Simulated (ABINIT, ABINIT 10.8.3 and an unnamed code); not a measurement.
# Excitons of AgBr (Fm-3m): kernels and approximations

Aim: the absorption spectrum of AgBr (Fm-3m) with electron-hole interaction, and what each part of the kernel does.

Main program and level: ABINIT 10.8.3 and the unnamed code; LDA and many-body steps on it, plane waves.

The database entry behind the starting cell differs from later determinations by our own check (about 0.6 % short of the room-temperature cell), so it need not match the best structure at ambient conditions.

## Step 1: The starting structure

It takes space group Fm-3m (No. 225, cubic). The conventional cell has a = 5.740 Å, b = 5.740 Å, c = 5.740 Å, α = 90.00°, β = 90.00°, γ = 90.00°. Nearest to Ag lie 6 Br at 2.87 Å. Nearest to Br lie 6 Ag at 2.87 Å. Farther neighbours and most contacts between anions are not listed.

The cell and positions come from the Crystallography Open Database and are kept as given unless a step says otherwise.

## Step 2: Empty states on the mesh, 4×4×4 mesh, 59 bands

This step: ABINIT 10.8.3; DFT, LDA, plane waves, norm-conserving pseudopotentials.

The sums over transitions need many empty states on a uniform mesh; this step solves for them.

run.abi reads:

```
acell 3*1.0 Angstrom
rprim 
  -0.000000000000 2.870150000000 2.870150000000
  2.870150000000 0.000000000000 2.870150000000
  2.870150000000 2.870150000000 0.000000000000
ntypat 2
znucl 47 35
natom 2
typat 1 2
xred 
  0.000000000000 0.000000000000 0.000000000000
  0.500000000000 0.500000000000 0.500000000000
pp_dirpath "pseudos"
pseudos "Ag.upf, Br.upf"
ecut 39
ngkpt 4 4 4
nshiftk 1
shiftk 0 0 0
kptopt 1
chksymbreak 0
iscf -2
irdden 1
istwfk *1
nband 59
nbdbuf 4
tolwfr 1e-09
nstep 60
prtvol 0
indata_prefix "in"
outdata_prefix "out"
tmpdata_prefix "tmp"
```

Started as:

```sh
> OMP_NUM_THREADS=1 mpirun -n 4 abinit run.abi > log
```

Numbers of over 12 decimals in the logs are rounded to 6 here.

The program printed:

```text
.Version 10.8.3 of ABINIT. v10.8.2 released Aug 2026.

 Symmetries : space group Fm -3 m (#225); Bravais cF (face-center cubic)
[... echo of the input left out ...]
== DATASET  1 ==================================================================
-   mpi_nproc: 4, omp_nthreads: 1 (-1 if OMP is not activated)

--- !DatasetInfo
iteration_state: {dtset: 1, }
dimensions: {natom: 2, nkpt: 8, mband: 59, nsppol: 1, nspinor: 1, nspden: 1, mpw: 3727, }
cutoff_energies: {ecut:  39.0, pawecutdg:  -1.0, }
[...]
1.61603    1.61603    1.66948    1.68384    1.68384    1.70326    1.70326    1.70326
   1.72232    1.74027    1.74027    1.74027    1.74770    1.74770    1.74770    1.86239
   1.86239    1.86241    1.89445
 prteigrs : prtvol=0 or 1, do not print more k-points.

== END DATASET(S) ==============================================================
================================================================================

 -outvars: echo values of variables after computation  --------
            nband          59
             nkpt           8
          spgroup         225
 [... the other variables as echoed above ...]

 Calculation completed.
```

The job ended after 11 s (4 MPI ranks of Intel Xeon 6975P-C (Granite Rapids), shared host; peak memory 0.32 GiB; 44 s of CPU time).

Numbers from this step:

```
gap                                                           : 0.3742 eV
k of the valence top                                          : 0.5, 0, 0
k of the conduction bottom                                    : 0, 0, 0
least direct gap                                              : 2.306 eV
k points computed                                             : 8
lowest point of the top converged band, above the valence top : 42.88 eV
```

On this mesh the gap is 0.374 eV.

The density comes from a self-consistent run that is not shown.

## Step 3: Screening, 4×4×4 mesh, 55 bands, screening to 119.7 eV

The RPA dielectric matrix is built and inverted for each q.

This step: RPA screening on LDA, plane waves, norm-conserving pseudopotentials.

Edit run.abi of step 2 so:

```diff
@@ -20,10 +20,11 @@
 chksymbreak 0
-iscf -2
-irdden 1
 istwfk *1
-nband 59
-nbdbuf 4
-tolwfr 1e-09
-nstep 60
-prtvol 0
+occopt 1
+irdwfk 1
+optdriver 3
+nband 55
+ecuteps 4.4
+inclvkb 2
+awtr 1
+symchi 1
 indata_prefix "in"
```

The program printed:

```text
.Version 10.8.3 of ABINIT. v10.8.2 released Aug 2026.

 Symmetries : space group Fm -3 m (#225); Bravais cF (face-center cubic)
[... echo of the input left out ...]
== DATASET  1 ==================================================================
-   mpi_nproc: 4, omp_nthreads: 1 (-1 if OMP is not activated)

--- !DatasetInfo
iteration_state: {dtset: 1, }
dimensions: {natom: 2, nkpt: 8, mband: 55, nsppol: 1, nspinor: 1, nspden: 1, mpw: 3727, }
cutoff_energies: {ecut:  39.0, pawecutdg:  -1.0, }
[...]
--------------------------------------------------------------------------------
[... chi0 elements left out ...]
 For q-point:  0.000010 0.000020 0.000030
  dielectric constant =   7.7432
  dielectric constant without local fields =   8.2818

  Average fulfillment of the sum rule on Im[epsilon] for q-point    1 :     44.78  [%]
[... wings left out ...]
  q-point number  2        q = ( 0.250000, 0.000000, 0.000000) [r.l.u.]
--------------------------------------------------------------------------------
[... chi0 elements left out ...]
  Average fulfillment of the sum rule on Im[epsilon] for q-point    2 :     61.94  [%]

 [... 6 further q-points ...]
```

Wall time 12 s (4 MPI ranks); peak memory 0.74 GiB; 45 s of CPU time.

Numbers from this step:

| Quantity | Value |
| --- | --- |
| ε∞ with local fields, on this mesh, along the program's q direction | 7.743 |
| the same without local fields | 8.282 |
| plasma frequency | 27.53 eV |
| plane waves in the screening matrix | 137 |

Local fields lower ε∞ by 7 %. On a Γ-centred mesh this coarse the value itself is usually too large, while a short band sum pulls it down.

## Step 4: Self-energy, 4×4×4 mesh, 55 bands, screening to 119.7 eV

The self-energy is evaluated for the states that the input lists, and the levels follow from it, in one-shot runs by the linearised quasiparticle equation.

This step: G0W0 on LDA, plane waves, norm-conserving pseudopotentials.

Edit run.abi of step 3 so:

```diff
@@ -23,8 +23,17 @@
 irdwfk 1
-optdriver 3
+optdriver 4
 nband 55
+gwcalctyp 0
+ecutsigx 39
+symsigma 1
+nkptgw 2
+kptgw 
+  0.5000000000 0.0000000000 0.0000000000
+  0.0000000000 0.0000000000 0.0000000000
+bdgw 
+  12 15
+  11 17
 ecuteps 4.4
-inclvkb 2
-awtr 1
-symchi 1
+irdscr 1
+ppmodel 1
 indata_prefix "in"
```

The program printed:

```text
.Version 10.8.3 of ABINIT. v10.8.2 released Aug 2026.

 Symmetries : space group Fm -3 m (#225); Bravais cF (face-center cubic)
[... echo of the input left out ...]
== DATASET  1 ==================================================================
-   mpi_nproc: 4, omp_nthreads: 1 (-1 if OMP is not activated)

--- !DatasetInfo
iteration_state: {dtset: 1, }
dimensions: {natom: 2, nkpt: 8, mband: 55, nsppol: 1, nspinor: 1, nspden: 1, mpw: 3727, }
cutoff_energies: {ecut:  39.0, pawecutdg:  -1.0, }
[...]
Band     E0 <VxcDFT>   SigX SigC(E0)      Z dSigC/dE  Sig(E)    E-E0       E
[...]
16  14.535 -11.722  -6.604  -4.082   0.818  -0.223 -10.876   0.846  15.381
       17  14.535 -11.722  -6.604  -4.082   0.818  -0.223 -10.876   0.846  15.381

== END DATASET(S) ==============================================================
================================================================================

 -outvars: echo values of variables after computation  --------
           etotal      0.0000000000E+00
            nband          55
             nkpt           8
          spgroup         225
 [... the other variables as echoed above ...]

 Calculation completed.
```

The job ended after 4.1 s (4 MPI ranks; peak memory 0.75 GiB; 15 s of CPU time).

This step gave:

```yaml
g0w0_gap_on_the_points_computed: 1.649 eV
starting_gap_on_the_mesh: 0.3742 eV
k_of_the_valence_top: 0.5, 0, 0
k_of_the_conduction_bottom: 0, 0, 0
least_direct_g0w0_gap_on_the_computed_points: 3.666 eV
```

The gap on the mesh goes from 0.37 eV to 1.65 eV, a correction of +1.27 eV.

The gap opens by 1.275 eV; the next steps shift the empty bands rigidly by 1.275 eV. The least direct G0W0 gap is 3.666 eV, so this shift leaves the direct transitions −0.09 eV off.

## Step 5: Excitons

Light makes an electron and a hole together. The Bethe-Salpeter equation adds their screened attraction and their exchange, in a window of bands around the gap.

This step: Bethe-Salpeter equation on LDA with a scissors shift, plane waves, norm-conserving pseudopotentials.

Edit run.abi of step 4 so:

```diff
@@ -23,17 +23,17 @@
 irdwfk 1
-optdriver 4
-nband 55
-gwcalctyp 0
-ecutsigx 39
-symsigma 1
-nkptgw 2
-kptgw 
-  0.5000000000 0.0000000000 0.0000000000
-  0.0000000000 0.0000000000 0.0000000000
-bdgw 
-  12 15
-  11 17
-ecuteps 4.4
+optdriver 99
+bs_calctype 1
+mbpt_sciss 1.275 eV
+bs_loband 6
+nband 15
+bs_exchange_term 1
+bs_coulomb_term 11
+bs_coupling 0
+bs_algorithm 1
+bs_freq_mesh 0 10 0.1 eV
+zcut 0.15 eV
+ecuteps 4
+ecutwfn 19.5
+inclvkb 2
 irdscr 1
-ppmodel 1
 indata_prefix "in"
```

The program printed:

```text
.Version 10.8.3 of ABINIT. v10.8.2 released Aug 2026.

 Symmetries : space group Fm -3 m (#225); Bravais cF (face-center cubic)
[... echo of the input left out ...]
== DATASET  1 ==================================================================
-   mpi_nproc: 4, omp_nthreads: 1 (-1 if OMP is not activated)

--- !DatasetInfo
iteration_state: {dtset: 1, }
dimensions: {natom: 2, nkpt: 8, mband: 15, nsppol: 1, nspinor: 1, nspden: 1, mpw: 1363, }
cutoff_energies: {ecut:  19.5, pawecutdg:  -1.0, }
electrons: {nelect:   2.60000000E+01, charge:   0.00000000E+00, occopt:   1.00000000E+00, tsmear:   1.00000000E-02, }

 Exciton: Calculation of dielectric properties by solving the Bethe-Salpeter equation
 in frequency domain and reciprocal space on a transitions basis set.
 Based on a program developed by L. Reining, V. Olevano, F. Sottile,
 S. Albrecht, and G. Onida. Incorporated in ABINIT by M. Giantomassi.

.Using double precision arithmetic ; gwpc =  8

[... cell and pseudopotentials left out ...]
--------------------------------------------------------------------------------

 ==== K-mesh for the wavefunctions ====
 Number of points in the irreducible wedge :     8
[... list of points left out ...]
 Together with 48 symmetry operations and time-reversal symmetry
 yields    64 points in the full Brillouin Zone.

 ==== Q-mesh for the screening function ====
 Number of points in the irreducible wedge :     8
[... list of points left out ...]
 Together with 48 symmetry operations and time-reversal symmetry
 yields    64 points in the full Brillouin Zone.

 vcoul_init : cutoff-mode = AUXILIARY_FUNCTION
 q-points for optical limit:   1
     1)      0.000010    0.000020    0.000030
 setmesh: FFT mesh size selected  =    24x   24x   24
          total number of points  =        13824

 ==== Fundamental parameters for the solution of the Bethe-Salpeter equation: ====
 Algorithm: Direct diagonalization.
 Dimension of the v, W matrices,  npweps  = 113
 Cutoff for the wavefunctions,    npwwfn  = 1363
 Number of k-points in the IBZ,   nkibz   = 8
 Highest empty band included,     nband   = 15
 === Spin UP ===
 Number of resonant transitions          1024
 Lowest occupied state                   6
 Highest occupied state                  13
 Lowest unoccupied state                 14
 Highest unoccupied state                15
 Minimum frequency [eV]           Emin    =   0.00
 Maximum frequency [eV]           Emax    =  10.00
 Frequency step [eV]              dE      =   0.10
 Lorentzian broadening [eV]       eta     =   0.15
 RPA L0 with KS energies and KS wavefunctions
 Scissors operator energy [eV] =          1.27
 Local fields effects (v term) included
 Excitonic effects (W term) included
 Full W_GG' included
 W is read from an external SCR file
 Resonant-only calculation (Hermitian case)

 Calculating epsilon_Macro(q-->0,w), along the following directions:
 q = (  0.996765  0.000000  0.000000) [r.l.u.]
 q = (  0.000000  0.996765  0.000000) [r.l.u.]
 q = (  0.000000  0.000000  0.996765) [r.l.u.]
 q = (  0.000000  0.863224  0.863224) [r.l.u.]
 q = (  0.863224  0.000000  0.863224) [r.l.u.]
 q = (  0.863224  0.863224  0.000000) [r.l.u.]
 Number of electrons calculated from density =   25.9778; Expected =   26.0000
 average of density, n =  0.081407
 r_s =    1.4314
 omega_plasma =   27.5224 [eV]

. Writing resonant excitonic Hamiltonian on file out_BSR; file size=   0.01 [Gb].
 Direct diagonalization of the resonant excitonic Hamiltonian, Matrix size= 1024
. Using LAPACK sequential version.
 Excitonic eigenvalues in eV up to n=   32
   3.22585   3.22605   3.22612   4.09100   4.09336   4.13434   4.13595   4.13603
   4.24973   4.26027   4.26155   4.31470   4.31619   4.33208   4.34172   4.34177
   4.34677   4.34712   4.34737   4.37508   4.37514   4.37863   4.37878   4.37883
   4.42034   4.42050   4.43634   4.43893   4.43898   4.44169   4.44815   4.44818

 First excitonic eigenvalue=    3.23 [eV]
 Last  excitonic eigenvalue=   13.68 [eV]

 GW  direct gap       3.58  0.00 [eV]
 EXC direct gap       3.23  0.00 [eV]
 EXC binding energy   0.36  0.00 [eV]

 Excitonic eigenvalues up to the GW energy gap [eV]
  1 (  3.23  0.00)
  2 (  3.23  0.00)
  3 (  3.23  0.00)

 Macroscopic dielectric function:
 omega [eV] <KS_RPA_nlf>  <GW_RPA_nlf>  <BSE>
   0.0000   6.7363   0.0000   5.3306   0.0000   5.8782   0.0000
   0.1000   6.7407   0.0134   5.3322   0.0049   5.8806   0.0073
   0.2000   6.7539   0.0269   5.3371   0.0099   5.8879   0.0147
   0.3000   6.7762   0.0408   5.3454   0.0149   5.9001   0.0222
   0.4000   6.8079   0.0553   5.3569   0.0200   5.9173   0.0298
   0.5000   6.8493   0.0707   5.3720   0.0252   5.9397   0.0377
   0.6000   6.9012   0.0871   5.3905   0.0306   5.9673   0.0459
   0.7000   6.9643   0.1050   5.4126   0.0362   6.0006   0.0545
   0.8000   7.0397   0.1247   5.4385   0.0420   6.0396   0.0635
   0.9000   7.1287   0.1469   5.4684   0.0480   6.0848   0.0731

 Writing KS-RPA macroscopic dielectric function without local fields to file: out_RPA_NLF_MDF
 Writing GW-RPA macroscopic dielectric function without local fields to file: out_GW_NLF_MDF
 Writing EXC Macroscopic dielectric function to file: out_EXC_MDF

== END DATASET(S) ==============================================================
================================================================================

 -outvars: echo values of variables after computation  --------
           etotal      0.0000000000E+00
            nband          15
             nkpt           8
          spgroup         225
 [... the other variables as echoed above ...]

 Calculation completed.
```

The job ended after 27 s (4 MPI ranks; peak memory 0.4 GiB; 1.8 min of CPU time).

Numbers from this step:

- direct gap of the transition levels: 3.580 eV
- transitions in the window: 1024
- first strong exciton (over a fiftieth of the strongest listed): 3.226 eV
- lowest state: 3.226 eV
- binding of the lowest state below the direct gap: 0.3546 eV
- Coulomb term of one mesh cell: 0.3651 eV

The binding is 0.97 times the screened Coulomb term of one mesh cell (0.37 eV), so it is not shown settled.

The lowest state lies at 3.226 eV, 0.355 eV under the direct gap.

Lines within 3 meV are set at the lowest of them, and the highest group, which the list may cut short, is left out. Exciton lines, with heights relative to the strongest:

| position (eV) | lines merged | oscillator strength, relative |
| --- | --- | --- |
| 3.226 | 3 | 78 |
| 4.091 | 2 | 0.0 |
| 4.134 | 3 | 0.0 |
| 4.250 | 1 | 54 |
| 4.260 | 2 | 100 |
| 4.315 | 2 | 0.1 |
| 4.332 | 1 | 0.0 |

The ε₂ has structure finer than the step of the table below, so its rows give means over 0.5 eV, whole bins alone (the curve runs from 0 to 10 eV). Peaks (eV: height): BSE 3.20: 10.4, 4.30: 20.4, 5.20: 18.3; no electron-hole interaction 3.60: 7.76, 4.70: 18.2, 5.60: 19.4, 6.30: 10.3; Kohn-Sham, no shift 2.30: 7.83, 3.40: 17.3, 4.30: 19.9, 5.00: 10.2.

Mean over the three Cartesian directions of q; broadening 0.15 eV; transition window only. Limits: finite bands, cutoff and mesh; d shell near the gap, gap tends to lie low; no spin-orbit coupling; coarse k mesh; exciton not shown settled in the k mesh. Table of ε₂ by photon energy; means over each step:

| photon energy (eV) | BSE | no electron-hole interaction | Kohn-Sham, no shift |
| --- | --- | --- | --- |
| 0.5 | 0.0381 | 0.0254 | 0.0721 |
| 1.0 | 0.0845 | 0.0549 | 0.178 |
| 1.5 | 0.154 | 0.0947 | 0.434 |
| 2.0 | 0.288 | 0.159 | 2.50 |
| 2.5 | 0.703 | 0.292 | 4.12 |
| 3.0 | 4.69 | 0.809 | 3.43 |
| 3.5 | 4.62 | 4.73 | 11.9 |
| 4.0 | 8.57 | 2.36 | 8.62 |
| 4.5 | 10.2 | 8.61 | 13.1 |
| 5.0 | 10.8 | 8.26 | 8.39 |
| 5.5 | 9.88 | 13.8 | 3.17 |
| 6.0 | 5.70 | 9.35 | 2.23 |
| 6.5 | 2.48 | 6.16 | 1.63 |
| 7.0 | 1.94 | 2.62 | 2.87 |
| 7.5 | 1.37 | 1.91 | 2.81 |
| 8.0 | 2.63 | 1.98 | 2.08 |
| 8.5 | 2.46 | 3.04 | 2.30 |
| 9.0 | 2.12 | 2.54 | 1.48 |
| 9.5 | 1.64 | 2.22 | 1.27 |

## Step 6: Triplet (no exchange term)

Edit run.abi of step 5 so:

```diff
@@ -28,3 +28,3 @@
 nband 15
-bs_exchange_term 1
+bs_exchange_term 0
 bs_coulomb_term 11
@@ -32,3 +32,3 @@
 bs_algorithm 1
-bs_freq_mesh 0 10 0.1 eV
+bs_freq_mesh 0 8 0.05 eV
 zcut 0.15 eV
```

The program printed:

```text
.Version 10.8.3 of ABINIT. v10.8.2 released Aug 2026.

 Symmetries : space group Fm -3 m (#225); Bravais cF (face-center cubic)
[... echo of the input left out ...]
== DATASET  1 ==================================================================
-   mpi_nproc: 4, omp_nthreads: 1 (-1 if OMP is not activated)

--- !DatasetInfo
iteration_state: {dtset: 1, }
dimensions: {natom: 2, nkpt: 8, mband: 15, nsppol: 1, nspinor: 1, nspden: 1, mpw: 1363, }
cutoff_energies: {ecut:  19.5, pawecutdg:  -1.0, }
electrons: {nelect:   2.60000000E+01, charge:   0.00000000E+00, occopt:   1.00000000E+00, tsmear:   1.00000000E-02, }

 Exciton: Calculation of dielectric properties by solving the Bethe-Salpeter equation
 in frequency domain and reciprocal space on a transitions basis set.
 Based on a program developed by L. Reining, V. Olevano, F. Sottile,
 S. Albrecht, and G. Onida. Incorporated in ABINIT by M. Giantomassi.

.Using double precision arithmetic ; gwpc =  8

[... cell and pseudopotentials left out ...]
--------------------------------------------------------------------------------

 ==== K-mesh for the wavefunctions ====
 Number of points in the irreducible wedge :     8
[... list of points left out ...]
 Together with 48 symmetry operations and time-reversal symmetry
 yields    64 points in the full Brillouin Zone.

 ==== Q-mesh for the screening function ====
 Number of points in the irreducible wedge :     8
[... list of points left out ...]
 Together with 48 symmetry operations and time-reversal symmetry
 yields    64 points in the full Brillouin Zone.

 vcoul_init : cutoff-mode = AUXILIARY_FUNCTION
 q-points for optical limit:   1
     1)      0.000010    0.000020    0.000030
 setmesh: FFT mesh size selected  =    24x   24x   24
[...]
q = (  0.863224  0.863224  0.000000) [r.l.u.]
 Number of electrons calculated from density =   25.9778; Expected =   26.0000
 average of density, n =  0.081407
 r_s =    1.4314
 omega_plasma =   27.5224 [eV]

. Writing resonant excitonic Hamiltonian on file out_BSR; file size=   0.01 [Gb].
 Direct diagonalization of the resonant excitonic Hamiltonian, Matrix size= 1024
. Using LAPACK sequential version.
 Excitonic eigenvalues in eV up to n=   32
   3.20874   3.20905   3.20913   3.99843   4.00487   4.09256   4.09684   4.09698
   4.21769   4.22961   4.23107   4.27482   4.27706   4.32958   4.33973   4.33977
   4.34675   4.34708   4.34733   4.36807   4.36865   4.36869   4.37493   4.37501
   4.41773   4.41794   4.43419   4.43752   4.43759   4.44103   4.44781   4.44785

 First excitonic eigenvalue=    3.21 [eV]
 Last  excitonic eigenvalue=   13.63 [eV]

 GW  direct gap       3.58  0.00 [eV]
 EXC direct gap       3.21  0.00 [eV]
 EXC binding energy   0.37  0.00 [eV]

 Excitonic eigenvalues up to the GW energy gap [eV]
  1 (  3.21  0.00)
  2 (  3.21  0.00)
  3 (  3.21  0.00)

 Macroscopic dielectric function:
 omega [eV] <KS_RPA_nlf>  <GW_RPA_nlf>  <BSE>
   0.0000   6.7363   0.0000   5.3306   0.0000   5.9795   0.0000
   0.0500   6.7374   0.0067   5.3310   0.0025   5.9802   0.0038
   0.1000   6.7407   0.0134   5.3322   0.0049   5.9821   0.0077
[...]
0.4000   6.8079   0.0553   5.3569   0.0200   6.0206   0.0313
   0.4500   6.8274   0.0629   5.3640   0.0226   6.0317   0.0354

 Writing KS-RPA macroscopic dielectric function without local fields to file: out_RPA_NLF_MDF
 Writing GW-RPA macroscopic dielectric function without local fields to file: out_GW_NLF_MDF
 Writing EXC Macroscopic dielectric function to file: out_EXC_MDF

== END DATASET(S) ==============================================================
================================================================================

 -outvars: echo values of variables after computation  --------
           etotal      0.0000000000E+00
            nband          15
             nkpt           8
          spgroup         225
 [... the other variables as echoed above ...]

 Calculation completed.
```

Elapsed: 28 s, on 4 MPI ranks; peak memory 0.4 GiB; 1.8 min of CPU time.

The lowest triplet lies at 3.209 eV; without spin-orbit coupling triplets are dark, so no spectrum is read.

(Part 1 of 3 ends here.)

[Paths, hosts, dates, memory and timing lines, banners, echoed tables and standing remarks are left out of the program output.]

[Logs are printed without paths, hosts, clocks, repeated set-up lines and the standing remarks that a program may print on its own settings, such as how far it seeks lower states.]

[Runs of the session that timed out or met a known fault of the program may be left out.]

[Hosts, paths, dates, database ids (printed as entryN), source tags and the programs' standing remarks are cut or masked in the printed files.]

[G0W0 gaps are taken among the corrected bands and points alone; a level outside them can change the order at an edge.]

[Where the unnamed code stands beside ABINIT at settings called matched, ABINIT's density can come from a denser mesh and the files from another edition; pairs whose starting gaps differed by over 0.03 eV were left out, so agreement reads better than it is.]
